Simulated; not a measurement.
# Na_i (void) (0) in a 54-atom cell of GaN (F-43m), part 2 of 2

One charge state (0) of a interstitial in GaN (F-43m), run in a cell of 54 host atoms with 1 Na put in.

Plane-wave PAW DFT, r2SCAN; relaxation and single points of a defect supercell.

So far: The structure; Geometry, r2SCAN.

## (3) Single point on the relaxed structure

Level of this step: plane-wave PAW DFT, r2SCAN; single point of a neutral defect supercell on the structure relaxed with r2SCAN; PAW set soft_1.

This run also reports how far each state near the gap is spread, and the spin density at the nuclei.

File q0_M1.point/input.yaml:

```yaml
crystal:
  checkpoint: "../q0_M1.relax.run"
  host: checkpoint
basis:
  ecutwfc: 500
  xc_grid: 2
hamiltonian:
  xc: r2scan
  pseudopotentials: { kind: paw, paw: { folder: soft_1 } }
kpoints:
  mp_grid: { grid: [2, 2, 2], shift: [0.5, 0.5, 0.5] }
magnetization:
  spin_polarized: true
  initial_magnetization: 1
  spin_locking: { lock_magnetization: hard }
scf:
  occupations: { method: fixed }
  max_iter: 80
output:
  forces: true
  eigenvalues: true
  charged_corrections:
    epsilon: 6.0
    static_epsilon: 10.56
    defect_position: [0.25, 0.25, 0.916667]
  eigenstates: { localisation: true }
  populations: true
  efg: {}
  band_densities: [{ bands: [v1, v1] }, { bands: [c1, c1] }]
  write_density: true
  write_potential: true
  volumetric_format: npy
checkpoint:
  read: "../q0_M1.relax.run"
  write: "../q0_M1.point.run"
  compress: false
  write_wavefunctions: false
  write_every: 100000
```

Command:

```console
$ dft run input.yaml --threads 4 --pin off --max-ram 7536MiB --backend cpu --events-out ev --progress --plain --runs-dir out
```

Numbers of over 12 decimals in the logs are rounded to 6 here.

Output:

```text
[...]
crystal.checkpoint: the structure is that of <dir>, a `relax` run, at its step 4: its result, under r2scan at a charge of 0 e; 55 atoms read, 0 with a starting moment; crystal.structure_sha256 for this input is
[...]
Crystal: 55 atoms, lattice volume = 614.353 Å³
Basis set: ecut = 500 eV, 15593 PW (Γ), exchange–correlation on 144×144×144 points (8 copies of the dense FFT grid, shifted against one another)
Bands: 303, of which v1, the nominal top of the filled ones, is band 248 counted from 1 (247 counted from 0)
Symmetry: 1 space group operations
[...]
k-points: 4 of 8 (time reversal used)
[...]
Stability of the state it starts from, as read at its close in the collinear treatment: not read, because the mixer in use, unlike msr1, does not test its closes by its own steps (another_mixer); its run was given moments
Starting moments: Σ|m| = 1 μB on 55 of 55 sites; this step starts from the density that it was given
[...]
SCF iter   1: F=—  HF=-114244.174106 eV  |F-HF|=—  |Δ(HF+E_count)|=         —  Δρ=9.08e-7 (↑9.02e-7 ↓9.08e-7)  dr2=1.05e-8  dr2_τ=5.91e-11  dr2_m=6.40e-13  M=1.000 μB ∫|m|=1.088 μB  β_m=1.20  ethr=1.08e-11  ⟨swp⟩=3.0  Hψ=5968  notcnv=0
[...]
SCF iter   2: F=-114244.174106 eV  HF=-114244.174106 eV  |F-HF|=1.43e-8  |Δ(HF+E_count)|=   1.42e-8  Δρ=7.17e-7 (↑7.17e-7 ↓7.15e-7)  dr2=6.77e-9  dr2_τ=3.54e-11  dr2_m=1.13e-13  M=1.000 μB ∫|m|=1.088 μB  ethr=2.12e-12  ⟨swp⟩=5.9  Hψ=10520  notcnv=0
SCF 1 converged in 2 iterations: F = -114244.174106 eV  dr2 = 6.77e-9
[...]
this state was not tested for a lower state beside it, because the mixer in use, unlike msr1, does not test its closes by its own steps (another_mixer; see scf.mixing.algorithm and scf.lower_state_search)
SCF converged after 2 iterations
Magnetization: 1.0000 μB (248.0000 up, 247.0000 down)
Absolute magnetization: 1.0436 μB (∫|ρ↑−ρ↓|, with the PAW one-centre terms)
[...]
Per-site moments (μB) at R_I (Å): [(0.00218122, 0.802220), (0.020043, 0.805793), (0.00197227, 0.802275), [... 52 left out ...]
Free energy (F): -114244.174106 eV
[...]
Internal energy: -114244.174106 eV  (E = F + TS)
E sigma→0 (E₀):  -114244.174106 eV
Fermi energy:    12.931290 (↑ 13.392841, ↓ 9.624035) eV
[...]
--- Forces (eV/Å), atoms counted from 1 ---
  atom   1  Ga    -0.00157666    -0.00175700     0.00233360
  atom   2  N      0.00285462     0.00212218    -0.00542542
  [... 4 atoms left out ...]
  atom   7  Ga     0.00112330    -0.00023070    -0.00098603
  atom   8  N      0.00231948    -0.00085869    -0.00149569
  [... 3 atoms left out ...]
  atom  12  N      0.00269470    -0.00535771     0.00284692
  [... 6 atoms left out ...]
  atom  19  Ga     0.00113562     0.00136431     0.00097267
  [... 4 atoms left out ...]
  atom  24  N     -0.00486756     0.00188426     0.00306861
  atom  25  Ga    -0.00777643    -0.00749029    -0.00638819
  [... 3 atoms left out ...]
  atom  29  Ga     0.00013740     0.00073036     0.00062151
  atom  30  N     -0.00107571    -0.00101760     0.00139196
  [... 24 atoms left out ...]
  atom  55  Na     0.00053897     0.00060389     0.00259567
  max |Σ_I F_I| component: 2.93e-3 eV/Å
--- PAW observables at the nuclei: V_zz in 10²¹ V/m², potentials from the cell's mean, atoms counted from 1 ---
  [... 2 lines on atoms farther from the defect left out ...]
  atom   2  N  V_zz =    +1.921228   η = 0.7556   by run symmetry: allowed
            electrostatic potential = -518.155818 V   contact ρ = 1413.125837 e/Å³   contact ρ_s (e/Å³): all electrons +0.781228, valence +0.766832
  [... 8 lines on atoms farther from the defect left out ...]
  atom   7  Ga V_zz =    -9.860904   η = 0.0070   by run symmetry: allowed
[...]
atom   8  N  V_zz =    +2.000440   η = 0.6815   by run symmetry: allowed
[...]
atom  12  N  V_zz =    +1.920411   η = 0.7548   by run symmetry: allowed
[...]
atom  19  Ga V_zz =    -9.865035   η = 0.0084   by run symmetry: allowed
[...]
atom  24  N  V_zz =    +1.921014   η = 0.7553   by run symmetry: allowed
[...]
atom  25  Ga V_zz =    -9.772094   η = 0.0008   by run symmetry: allowed
[...]
atom  29  Ga V_zz =    -9.863719   η = 0.0070   by run symmetry: allowed
[...]
atom  30  N  V_zz =    +1.999550   η = 0.6804   by run symmetry: allowed
[...]
atom  55  Na V_zz =    +0.021254   η = 0.0755   by run symmetry: allowed
[...]
--- Band table (eV; the first three rows and the last of 8) ---
[...]
[... further k-points left out ...]
--- Löwdin populations: 55 sites ---
  site symbol       q [e]    m [muB]
     0     Ga     12.1802     0.0117
     1      N      5.8388     0.0236
  [... 4 atoms left out ...]
     6     Ga     12.2637     0.0225
     7      N      5.8386     0.0235
  [... 3 atoms left out ...]
    11      N      5.8388     0.0236
  [... 6 atoms left out ...]
    18     Ga     12.2637     0.0225
  [... 4 atoms left out ...]
    23      N      5.8388     0.0236
    24     Ga     12.2647     0.0233
  [... 3 atoms left out ...]
    28     Ga     12.2637     0.0225
    29      N      5.8386     0.0234
  [... 24 atoms left out ...]
    54     Na      8.0898     0.0118
  spilling = 0.001695 (of n_electrons = 495.000000)
--- Band densities, each state counted as filled ---
  window                                       electrons  max residual (eV)  cut levels
  bands: [v1, v1]                    1.000000 + 1.000000             1.6e-5           0
  bands: [c1, c1]                    1.000000 + 1.000000             3.4e-5           2
```

It took 2.3 min on 4 threads of Arm Neoverse V1, shared host; peak memory 4.8 GiB; 8.6 min of CPU time.

States next to the filling edge at the first k-point, on the run's own zero (eigenstates.tsv). The participation number counts the atoms that a state is spread over, of 55; bands count from 0.

| spin | band | energy (eV) | occupation | participation | largest share on | share |
| --- | --- | --- | --- | --- | --- | --- |
| down | 241 | 8.911 | 1.00 | 30.2 | N6 | 0.08 |
| down | 242 | 8.924 | 1.00 | 31.2 | N10 | 0.05 |
| down | 243 | 9.153 | 1.00 | 35.9 | N24 | 0.04 |
| down | 244 | 9.153 | 1.00 | 35.9 | N2 | 0.04 |
| down | 245 | 9.624 | 1.00 | 33.8 | N42 | 0.04 |
| down | 246 | 9.624 | 1.00 | 33.8 | N4 | 0.04 |
| down | 247 | 12.470 | 0.00 | 52.9 | N26 | 0.02 |
| down | 248 | 14.110 | 0.00 | 46.0 | Ga7 | 0.04 |
| down | 249 | 14.110 | 0.00 | 46.0 | Ga29 | 0.04 |
| down | 250 | 14.128 | 0.00 | 46.5 | Ga29 | 0.04 |
| down | 251 | 14.466 | 0.00 | 49.4 | Ga1 | 0.03 |
| up | 242 | 8.887 | 1.00 | 31.2 | N10 | 0.05 |
| up | 243 | 9.114 | 1.00 | 35.8 | N24 | 0.04 |
| up | 244 | 9.114 | 1.00 | 35.8 | N2 | 0.04 |
| up | 245 | 9.583 | 1.00 | 33.7 | N42 | 0.04 |
| up | 246 | 9.583 | 1.00 | 33.7 | N4 | 0.05 |
| up | 247 | 12.391 | 1.00 | 52.7 | N26 | 0.03 |
| up | 248 | 14.036 | 0.00 | 45.5 | Ga7 | 0.04 |
| up | 249 | 14.036 | 0.00 | 45.5 | Ga29 | 0.04 |
| up | 250 | 14.051 | 0.00 | 45.7 | Ga29 | 0.04 |
| up | 251 | 14.411 | 0.00 | 49.4 | N6 | 0.03 |
| up | 252 | 14.569 | 0.00 | 36.8 | Ga7 | 0.06 |

Valence electrons by atom (Löwdin), nearest atoms first, with the excess over far atoms of the same element, which can also hold differences between inequivalent host sites (the log counts sites from 0):

| atom | distance from the centre (Å) | electrons | excess |
| --- | --- | --- | --- |
| Na55 | 0.00 | 8.090 | - |
| Ga29 | 2.17 | 12.264 | 0.099 |
| Ga7 | 2.18 | 12.264 | 0.099 |
| Ga25 | 2.18 | 12.265 | 0.100 |
| Ga19 | 2.18 | 12.264 | 0.099 |
| N12 | 2.24 | 5.839 | 0.029 |
| N30 | 2.24 | 5.839 | 0.029 |
| N24 | 2.24 | 5.839 | 0.029 |

The atoms' spheres hold 0.60 of the 1 μB, none over 0.03 μB.

Contact couplings A = (2/3) μ0 ge μB gN μN ρs / (2S h), for each element's most abundant magnetic isotope:

| atom | isotope | distance from the centre (Å) | contact spin density (e/Å³) | A (MHz) |
| --- | --- | --- | --- | --- |
| Ga25 | 69Ga | 2.18 | 1.98 | 315.8 |
| Ga7 | 69Ga | 2.18 | 1.92 | 306.0 |
| Ga19 | 69Ga | 2.18 | 1.92 | 306.0 |
| Ga29 | 69Ga | 2.17 | 1.92 | 305.9 |
| Ga31 | 69Ga | 4.90 | 0.798 | 127.2 |
| Ga43 | 69Ga | 4.90 | 0.798 | 127.2 |
| Ga27 | 69Ga | 4.89 | 0.798 | 127.2 |
| Ga49 | 69Ga | 4.90 | 0.741 | 118.1 |
| Ga45 | 69Ga | 4.89 | 0.741 | 118.1 |
| Ga33 | 69Ga | 4.89 | 0.740 | 118.0 |

Spin density in the ac plane at fractional y = 0.250, through the centre, with atoms of Na within 0.45 Å of it.

Ten even steps from '0' (-0.15 × 1e-3 e/Å³) to '9' (4.75 × 1e-3 e/Å³), each cell a mean:
```
643200001235899764212456898
632100000012478875311246788
421000000000125665310013576
420000000000002455310001356
420000011100000234320000235
321000123331000122321000123
122222234555321121122211122
112444566556764432112332232
222456788767998654322344443
322246789866799875321234444
211123577643356775311112444
310001356531013565310001244
320000135431001245420000133
221000012332100123321000122
122211111122211122112211121
112333332112333222112443332
322355555322344433222456554
321246776422234443222356775
421124788531123444211135887
520002589741001344310013799
731000269962000234321002589
752000136775311123332101477
553100014557742222122323566
554200012456986543112455787
```
Columns run along a (9.5 Å), rows up along c (9.5 Å). Atoms in or near the plane, at fractional coordinates: Na at (0.25, 0.92).

Valence density in the ac plane at fractional y = 0.250, through the centre, with atoms of Na within 0.45 Å of it. It is the smooth field of the valence electrons, not physical close to the nuclei.

Ten steps, logarithmic in the rise over the least value, from '_' (0 e/Å³) to '@' (19 e/Å³), each cell a mean:
```
::::....::**##**::..::::..________..::--::..________..
__......::##@@@@**........____________......__________
__________==%%@@##::__________________________________
____________::++==::__________________________________
..____________......____________......____________....
::::..________........________....::::::..______....::
==--::..______..::::::....______..--==--::..______..--
--==--..______..::----::..______..::--==--..______..::
::::::..________..::--::..________..::::::..________..
__......__________....::..____________......__________
______________________....____________________________
______________________________________________________
..____________......____________......____________....
::::..______....::::::..______....::::::..______....::
==--::..______..--==--::..______..--==--::..______..--
--==--..______..::====--..______..::--==--..______..::
::::::..________..::::::..________..::::::..________..
__......____________......____________......__________
______________________________________________________
______________________________________________________
..____________........__________......__________......
::....________..::::::..______....::::::..______..::::
--::..________..::----::..______..--==--::..____..::--
----::....::::....::----..______..::====--..______..::
```
Columns run along a (9.5 Å), rows up along c (9.5 Å). Atoms in or near the plane, at fractional coordinates: Na at (0.25, 0.92).

Electrostatic potential energy in the ac plane at fractional y = 0.250, through the centre, with atoms of Na within 0.45 Å of it. With pseudopotentials it is smooth inside the atoms' cores, unlike the true potential.

Ten even steps from '0' (-1 eV) to '9' (14 eV), each cell a mean:
```
112410002311268875110268875
766620000466678888643578888
998861000268999888888888888
899986200268999888899999888
579999753468999864579999864
026999853247999730026999730
631699850003799831631699831
462379861120379861462379861
110268875010168885110268885
644578887521268888644578988
988889888876678888888889989
899999877889998877899999888
579999754578999754579999864
026999720026899730115899730
631699731741699731641699731
462379851561379861472278861
110268875110278985110268885
744578888644578998744578888
988889888888889999988888888
899999877789999888899998777
689999864358999864579998643
047899851003799730026898510
203677751120488731641688611
101442243010168851572278740
```
Columns run along a (9.5 Å; values clipped at the 3rd and 97th percentile), rows up along c (9.5 Å). Atoms in or near the plane, at fractional coordinates: Na at (0.25, 0.92).

From the caveats of place-levels on the r2SCAN run of this state at a 2×2×2 shifted mesh, each cut to its opening words:

- charge 0 (1 μB): a band-filling correction moves a carrier to the host's band edge, which changes its energy by -1.107 eV
- charge 0 (1 μB): its alignment with the host at atomic sites is doubtful: the mean over the far sites moves by -0.1559 eV from their farther parts to their nearer, more than [...]
- charge 0 (1 μB): flagged: stability check not made

## (4) Summary of results

| Quantity | Value |
| --- | --- |
| charge | 0 |
| total moment | 1.00 μB, locked in the input |
| energy gained in the first finished relaxation of this state as set up | 4.59 eV, from the start as set up |
| largest displacement from the places given at the start | 0.23 Å |
| neighbours of Na55 | Ga 2.18, Ga 2.18, Ga 2.18, Ga 2.18, N 2.24, N 2.25, N 2.25, N 2.25, N 2.25, N 2.25 Å |
| states at the filling edge | highest filled above lowest empty |

At charge 0 the cell relaxes by 4.59 eV from its start (a figure that depends in part on that start) in its first finished relaxation; after the last one (r2SCAN) atoms stand up to 0.23 Å from the places given at the start. place-levels (r2SCAN) holds charge 0 at 1 μB, and puts (+1/0) at 2.20 eV (with band filling) above the valence top, with a gap of 2.17 eV. The energy fell by 4.593 eV from the randomly displaced start; against the sites as typed, Ga25 ends farthest off, by 0.23 Å, once the mean shift is taken out. Under r2SCAN at a 2×2×2 shifted mesh, the highest filled level lies above the lowest empty one, over k-points or spin channels, which fixed occupations don't describe. Under r2SCAN at a 2×2×2 shifted mesh, the place-levels run that reads this state adds a band-filling term of -1.11 eV, which it does where it finds carriers beyond a band edge of the host. Under r2SCAN the spin or a carrier reads as spread out; as far as it is, those hyperfine couplings shrink as the cell grows and aren't those of a centre alone. What this leaves open: r2SCAN makes the gap too small and tends to spread out bound carriers.

[Logs are printed without paths, hosts, clocks, repeated set-up lines and the standing remarks that a program may print on its own settings, such as how far it seeks lower states.]

[Hosts, paths, dates, database ids (printed as entryN), source tags and the programs' standing remarks are cut or masked in the printed files.]

[A defect's name tells the site on which it was built; relaxed atoms can leave that site.]

[For some hosts the program warned that the k-mesh of the response run may be too coarse for force constants and the static dielectric constant; such warnings are not shown here.]
